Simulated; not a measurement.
# AcCl3 (P6_3/m): the host for defect calculations, part 3 of 3

Aim: the runs on the perfect crystal AcCl3 (P6_3/m) that a defect calculation needs first.

Plane-wave PAW DFT, r2SCAN; relaxation of the host's cell and atoms (the session's first sound run).

So far: Set-up; Host cell relaxation; Primitive cell on a dense mesh; Self-consistent run; Defect free supercell relaxed from its symmetric sites.

## 6. Defect free supercell relaxed from displaced atoms

This step: plane-wave PAW DFT, r2SCAN; relaxation of the defect-free supercell from random displacements, a test of the host's stability.

Contents of pristine.rattled/input.yaml:

```yaml
crystal:
  lattice:
    - [11.5605382432, 6.6744799245, 0.0]
    - [-11.5605382933, 6.6744798378, 0.0]
    - [0.0, 0.0, 9.1379544663]
  atoms:
    - { symbol: Ac, position: [0.0, 0.3333333333, 0.375] }
    - { symbol: Ac, position: [0.3333333333, 0.0, 0.375] }
    - { symbol: Ac, position: [0.6666666667, 0.6666666666, 0.375] }
    - { symbol: Ac, position: [0.0, 0.6666666667, 0.125] }
    - { symbol: Ac, position: [0.3333333333, 0.3333333334, 0.125] }
    - { symbol: Ac, position: [0.6666666667, 0.0, 0.125] }
    - { symbol: Cl, position: [0.1020108737, 0.5942001244, 0.375] }
    - { symbol: Cl, position: [0.4353442071, 0.260866791, 0.375] }
    - { symbol: Cl, position: [0.7686775404, 0.9275334577, 0.375] }
    - { symbol: Cl, position: [0.1744774161, 0.4353442071, 0.125] }
    - { symbol: Cl, position: [0.5078107495, 0.1020108737, 0.125] }
    - { symbol: Cl, position: [0.8411440828, 0.7686775404, 0.125] }
    - { symbol: Cl, position: [0.2313224596, 0.0724665423, 0.125] }
    - { symbol: Cl, position: [0.5646557929, 0.739133209, 0.125] }
    - { symbol: Cl, position: [0.8979891263, 0.4057998756, 0.125] }
    - { symbol: Cl, position: [0.1588559172, 0.2313224596, 0.375] }
    - { symbol: Cl, position: [0.4921892505, 0.8979891263, 0.375] }
    - { symbol: Cl, position: [0.8255225839, 0.5646557929, 0.375] }
    - { symbol: Cl, position: [0.0724665423, 0.8411440828, 0.375] }
    - { symbol: Cl, position: [0.4057998756, 0.5078107495, 0.375] }
    - { symbol: Cl, position: [0.739133209, 0.1744774161, 0.375] }
    - { symbol: Cl, position: [0.260866791, 0.8255225839, 0.125] }
    - { symbol: Cl, position: [0.5942001244, 0.4921892505, 0.125] }
    - { symbol: Cl, position: [0.9275334577, 0.1588559172, 0.125] }
    - { symbol: Ac, position: [0.0, 0.3333333333, 0.875] }
    - { symbol: Ac, position: [0.3333333333, 0.0, 0.875] }
    - { symbol: Ac, position: [0.6666666667, 0.6666666666, 0.875] }
    - { symbol: Ac, position: [0.0, 0.6666666667, 0.625] }
    - { symbol: Ac, position: [0.3333333333, 0.3333333334, 0.625] }
    - { symbol: Ac, position: [0.6666666667, 0.0, 0.625] }
    - { symbol: Cl, position: [0.1020108737, 0.5942001244, 0.875] }
    - { symbol: Cl, position: [0.4353442071, 0.260866791, 0.875] }
    - { symbol: Cl, position: [0.7686775404, 0.9275334577, 0.875] }
    - { symbol: Cl, position: [0.1744774161, 0.4353442071, 0.625] }
    - { symbol: Cl, position: [0.5078107495, 0.1020108737, 0.625] }
    - { symbol: Cl, position: [0.8411440828, 0.7686775404, 0.625] }
    - { symbol: Cl, position: [0.2313224596, 0.0724665423, 0.625] }
    - { symbol: Cl, position: [0.5646557929, 0.739133209, 0.625] }
    - { symbol: Cl, position: [0.8979891263, 0.4057998756, 0.625] }
    - { symbol: Cl, position: [0.1588559172, 0.2313224596, 0.875] }
    - { symbol: Cl, position: [0.4921892505, 0.8979891263, 0.875] }
    - { symbol: Cl, position: [0.8255225839, 0.5646557929, 0.875] }
    - { symbol: Cl, position: [0.0724665423, 0.8411440828, 0.875] }
    - { symbol: Cl, position: [0.4057998756, 0.5078107495, 0.875] }
    - { symbol: Cl, position: [0.739133209, 0.1744774161, 0.875] }
    - { symbol: Cl, position: [0.260866791, 0.8255225839, 0.625] }
    - { symbol: Cl, position: [0.5942001244, 0.4921892505, 0.625] }
    - { symbol: Cl, position: [0.9275334577, 0.1588559172, 0.625] }
basis:
  ecutwfc: 500
  xc_grid: 2
hamiltonian:
  xc: r2scan
kpoints:
  mp_grid: { grid: [1, 1, 1], shift: [0.25, 0.25, 0.25] }
scf:
  occupations: { method: fermi_dirac, width: 0.01 }
  max_iter: 80
output:
  forces: true
relax:
  f_tol: 0.01
  max_steps: 120
  random_displacement: { amplitude: 0.08, seed: 9813 }
checkpoint:
  write: "../pristine.rattled.run"
  compress: false
  write_wavefunctions: false
  write_every: 100000
```

The run is started by

```bash
> dft run input.yaml --threads 4 --pin off --max-ram 7536MiB --backend cpu --events-out ev --progress --plain --runs-dir out
```

Numbers of over 12 decimals in the logs are rounded to 6 here.

Log:

```text
[...]
Crystal: 48 atoms, lattice volume = 1410.180 Å³
Basis set: ecut = 500 eV, 35895 PW (Γ), exchange–correlation on 240×240×150 points (8 copies of the dense FFT grid, shifted against one another)
Bands: 303, of which v1, the nominal top of the filled ones, is band 252 counted from 1 (251 counted from 0)
Symmetry: 1 space group operations
k-points: 1
[...]
SCF iter   1: F=—  HF=-231692.915654 eV  |F-HF|=—  |Δ(HF+E_count)|=         —  Δρ=5.76e-2  dr2=1.20e2  dr2_τ=1.37e0  ethr=3.10e-3  ⟨swp⟩=19.0  Hψ=2498  notcnv=0
[...]
SCF iter   9: F=-231657.195722 eV  HF=-231657.195722 eV  |F-HF|=6.90e-8  |Δ(HF+E_count)|=   6.09e-6  Δρ=4.46e-6  dr2=4.42e-7  dr2_τ=1.73e-8  ethr=4.96e-10  ⟨swp⟩=4.0  Hψ=980  notcnv=0
SCF 1 converged in 9 iterations: F = -231657.195722 eV  dr2 = 4.42e-7
[...]
relax step   1: F+E_penalty+E_count = -231657.19572212 eV  Δ(F+E_penalty+E_count) = +0.000e0 eV  max|allowed force component| = 8.730e-1 eV/Å  Δτ_max = 0.0000 Å  (9 SCF iters, dr2 threshold 2.50e-6 eV, accepted)
[...]
relax step   2: F+E_penalty+E_count = -231657.44476744 eV  Δ(F+E_penalty+E_count) = -2.490e-1 eV  max|allowed force component| = 1.181e0 eV/Å  Δτ_max = 0.1885 Å  (7 SCF iters, dr2 threshold 4.76e-5 eV, accepted)
relax step   3: F+E_penalty+E_count = -231657.93490492 eV  Δ(F+E_penalty+E_count) = -4.901e-1 eV  max|allowed force component| = 2.570e-2 eV/Å  Δτ_max = 0.1112 Å  (6 SCF iters, dr2 threshold 8.72e-5 eV, accepted)
relax step   4: F+E_penalty+E_count = -231657.93490552 eV  Δ(F+E_penalty+E_count) = -6.022e-7 eV  max|allowed force component| = 2.564e-2 eV/Å  Δτ_max = 0.0000 Å  (3 SCF iters, accepted)
SCF iter   1: F=—  HF=-231657.933375 eV  |F-HF|=—  |Δ(HF+E_count)|=         —  Δρ=3.44e-4  dr2=1.98e-3  dr2_τ=1.65e-2  ethr=1.16e-5  ⟨swp⟩=4.0  Hψ=441  notcnv=0  defer=34
[...]
SCF iter   5: F=-231657.935800 eV  HF=-231657.935800 eV  |F-HF|=6.48e-8  |Δ(HF+E_count)|=   5.72e-7  Δρ=2.55e-6  dr2=9.44e-8  dr2_τ=4.86e-9  ethr=1.98e-11  ⟨swp⟩=4.0  Hψ=1251  notcnv=0
SCF 5 converged in 5 iterations: F = -231657.935800 eV  dr2 = 9.44e-8
relax step   5: F+E_penalty+E_count = -231657.93580050 eV  Δ(F+E_penalty+E_count) = -8.950e-4 eV  max|allowed force component| = 1.729e-3 eV/Å  Δτ_max = 0.0079 Å  (5 SCF iters, accepted)
[...]
SCF iter   2: F=-231657.935801 eV  HF=-231657.935800 eV  |F-HF|=3.45e-8  |Δ(HF+E_count)|=   4.20e-8  Δρ=1.56e-6  dr2=3.96e-8  dr2_τ=1.18e-9  ethr=1.87e-11  ⟨swp⟩=3.0  Hψ=751  notcnv=0
SCF 6 converged in 2 iterations: F = -231657.935801 eV  dr2 = 3.96e-8
SCF converged after 2 iterations
Free energy (F): -231657.935801 eV
[...]
Internal energy: -231657.935801 eV  (E = F + TS)
E sigma→0 (E₀):  -231657.935801 eV
Fermi energy:    7.025933 eV
[...]
--- Forces (eV/Å), atoms counted from 1 ---
  atom   1  Ac    -0.00120775     0.00151175     0.00033634
  atom   2  Ac     0.00025326    -0.00053733     0.00009298
  atom   3  Ac    -0.00044163    -0.00145343     0.00006392
  atom   4  Ac    -0.00044118    -0.00024545    -0.00028436
  atom   5  Ac     0.00063849    -0.00013586    -0.00027022
  atom   6  Ac    -0.00037963     0.00172450     0.00003808
  atom   7  Cl     0.00083314     0.00059143    -0.00002420
  atom   8  Cl     0.00063668     0.00058633     0.00011115
  atom   9  Cl    -0.00021169    -0.00073668    -0.00029298
  atom  10  Cl     0.00098905    -0.00007637    -0.00036305
  atom  11  Cl    -0.00016505    -0.00021178    -0.00037834
  atom  12  Cl    -0.00033066    -0.00043531     0.00041545
  atom  13  Cl     0.00082807     0.00004166    -0.00064188
  atom  14  Cl    -0.00010359     0.00034397    -0.00005855
  atom  15  Cl     0.00038114    -0.00100201     0.00006954
  atom  16  Cl    -0.00026562    -0.00000939     0.00013322
  atom  17  Cl    -0.00031104    -0.00026284    -0.00012790
  atom  18  Cl    -0.00030599    -0.00074579     0.00014775
  atom  19  Cl    -0.00076999    -0.00054809    -0.00025564
  atom  20  Cl     0.00109373    -0.00068565    -0.00070073
  atom  21  Cl     0.00111744     0.00072714     0.00065035
  atom  22  Cl    -0.00025088     0.00008772    -0.00004718
  atom  23  Cl    -0.00078866     0.00030759    -0.00002099
  atom  24  Cl     0.00005706     0.00011061    -0.00009304
  atom  25  Ac     0.00018469     0.00085703    -0.00008263
  atom  26  Ac     0.00140922    -0.00132889     0.00015820
  atom  27  Ac     0.00023464    -0.00153362     0.00045828
  atom  28  Ac    -0.00031578     0.00143238    -0.00043028
  atom  29  Ac    -0.00045799    -0.00023917    -0.00002064
  atom  30  Ac    -0.00040972     0.00106831    -0.00015402
  atom  31  Cl    -0.00060281     0.00023460     0.00007377
  atom  32  Cl     0.00152818     0.00033742     0.00007496
  atom  33  Cl    -0.00090813    -0.00062857     0.00048293
  atom  34  Cl     0.00081719    -0.00000078     0.00035330
  atom  35  Cl     0.00026522    -0.00025980     0.00013212
  atom  36  Cl     0.00027649    -0.00062686     0.00007406
  atom  37  Cl    -0.00000276     0.00038453     0.00040815
  atom  38  Cl     0.00007985     0.00000990    -0.00026888
  atom  39  Cl    -0.00061721    -0.00070634     0.00015647
  atom  40  Cl    -0.00007195     0.00060754    -0.00021860
  atom  41  Cl    -0.00070189     0.00109237     0.00052869
  atom  42  Cl    -0.00054278    -0.00015443    -0.00047034
  atom  43  Cl    -0.00098121     0.00034299     0.00011294
  atom  44  Cl     0.00044426     0.00024434     0.00060550
  atom  45  Cl     0.00005681    -0.00090158    -0.00052128
  atom  46  Cl    -0.00123584    -0.00011145     0.00013131
  atom  47  Cl     0.00050183     0.00088382     0.00014714
  atom  48  Cl    -0.00002607    -0.00023944    -0.00022556
  max |Σ_I F_I| component: 2.89e-4 eV/Å
--- Relaxed structure (5 steps of the walk, 5 accepted, 0 SCFs on fresh bases) ---
  F+E_penalty+E_count = -231657.93580050 eV   max|allowed force component| = 1.729e-3 eV/Å
  atoms:
    - { symbol: Ac, position: [-0.000666, 0.333009, 0.374398] }
    - { symbol: Ac, position: [0.332755, -0.000217, 0.374414] }
    - { symbol: Ac, position: [0.666135, 0.666446, 0.374402] }
    - { symbol: Ac, position: [-0.000521, 0.666439, 0.124428] }
    - { symbol: Ac, position: [0.332741, 0.333165, 0.124432] }
    - { symbol: Ac, position: [0.666038, -0.000300, 0.124402] }
    - { symbol: Cl, position: [0.101382, 0.593894, 0.374434] }
    - { symbol: Cl, position: [0.434705, 0.260631, 0.374418] }
    - { symbol: Cl, position: [0.768104, 0.927288, 0.374422] }
    - { symbol: Cl, position: [0.173855, 0.435097, 0.124434] }
    - { symbol: Cl, position: [0.507238, 0.101764, 0.124397] }
    - { symbol: Cl, position: [0.840625, 0.768440, 0.124380] }
    - { symbol: Cl, position: [0.230745, 0.072283, 0.124429] }
    - { symbol: Cl, position: [0.564101, 0.738892, 0.124396] }
    - { symbol: Cl, position: [0.897411, 0.405592, 0.124401] }
    - { symbol: Cl, position: [0.158245, 0.231101, 0.374413] }
    - { symbol: Cl, position: [0.491586, 0.897744, 0.374432] }
    - { symbol: Cl, position: [0.824968, 0.564455, 0.374419] }
    - { symbol: Cl, position: [0.071956, 0.840893, 0.374444] }
    - { symbol: Cl, position: [0.405252, 0.507646, 0.374451] }
    - { symbol: Cl, position: [0.738493, 0.174201, 0.374383] }
    - { symbol: Cl, position: [0.260295, 0.825309, 0.124404] }
    - { symbol: Cl, position: [0.593600, 0.491948, 0.124405] }
    - { symbol: Cl, position: [0.926882, 0.158578, 0.124407] }
    - { symbol: Ac, position: [-0.000637, 0.333053, 0.874417] }
    - { symbol: Ac, position: [0.332748, -0.000193, 0.874404] }
    - { symbol: Ac, position: [0.666121, 0.666436, 0.874391] }
    - { symbol: Ac, position: [-0.000553, 0.666398, 0.624434] }
    - { symbol: Ac, position: [0.332735, 0.333131, 0.624412] }
    - { symbol: Ac, position: [0.666060, -0.000260, 0.624419] }
    - { symbol: Cl, position: [0.101436, 0.593905, 0.874419] }
    - { symbol: Cl, position: [0.434689, 0.260644, 0.874425] }
    - { symbol: Cl, position: [0.768110, 0.927273, 0.874403] }
    - { symbol: Cl, position: [0.173843, 0.435067, 0.624377] }
    - { symbol: Cl, position: [0.507247, 0.101796, 0.624411] }
    - { symbol: Cl, position: [0.840623, 0.768442, 0.624404] }
    - { symbol: Cl, position: [0.230734, 0.072255, 0.624392] }
    - { symbol: Cl, position: [0.564124, 0.738924, 0.624405] }
    - { symbol: Cl, position: [0.897398, 0.405551, 0.624403] }
    - { symbol: Cl, position: [0.158230, 0.231100, 0.874443] }
    - { symbol: Cl, position: [0.491560, 0.897718, 0.874393] }
    - { symbol: Cl, position: [0.824959, 0.564425, 0.874441] }
    - { symbol: Cl, position: [0.071944, 0.840875, 0.874413] }
    - { symbol: Cl, position: [0.405232, 0.507613, 0.874393] }
    - { symbol: Cl, position: [0.738549, 0.174217, 0.874448] }
    - { symbol: Cl, position: [0.260305, 0.825293, 0.624409] }
    - { symbol: Cl, position: [0.593580, 0.491953, 0.624394] }
    - { symbol: Cl, position: [0.926890, 0.158585, 0.624409] }
```

The job ended after 3.7 min (4 threads of Arm Neoverse V1, shared host; peak memory 4.7 GiB; 14 min of CPU time).

Relaxation path:

```csv
step,energy less that of the first step (eV),largest force component (eV/Å)
1,0.0000,0.8730
2,-0.2490,1.1809
3,-0.7392,0.0257
4,-0.7392,0.0256
5,-0.7401,0.0017
```

The relaxation ends 15 meV an atom lower than the displaced start, with a largest force component of 0.0017 eV/Å.

## 7. Summary of results

```yaml
primitive_cell_vectors_lengths: 7.707, 7.707, 4.569 Å
supercell_relaxed_in_its_symmetry_less_the_displaced_and_relaxed_one: 0.000 eV
energy_an_atom_at_one_point_at_less_that_on_the_dense_mesh: 0.000 eV
```

Step 6: The energy fell by 0.740 eV from the randomly displaced start; the atoms end within 0.005 Å of the sites as typed, once the mean shift is taken out. The displaced cell ends within 0.01 eV of the symmetric one relaxed in its symmetry, so no lower structure shows in this supercell. All at zero temperature.

[Logs are printed without paths, hosts, clocks, repeated set-up lines and the standing remarks that a program may print on its own settings, such as how far it seeks lower states.]

[Hosts, paths, dates, database ids (printed as entryN), source tags and the programs' standing remarks are cut or masked in the printed files.]

[Runs of the host that timed out are not shown.]

[For some hosts the program warned that the k-mesh of the response run may be too coarse for force constants and the static dielectric constant; such warnings are not always shown.]
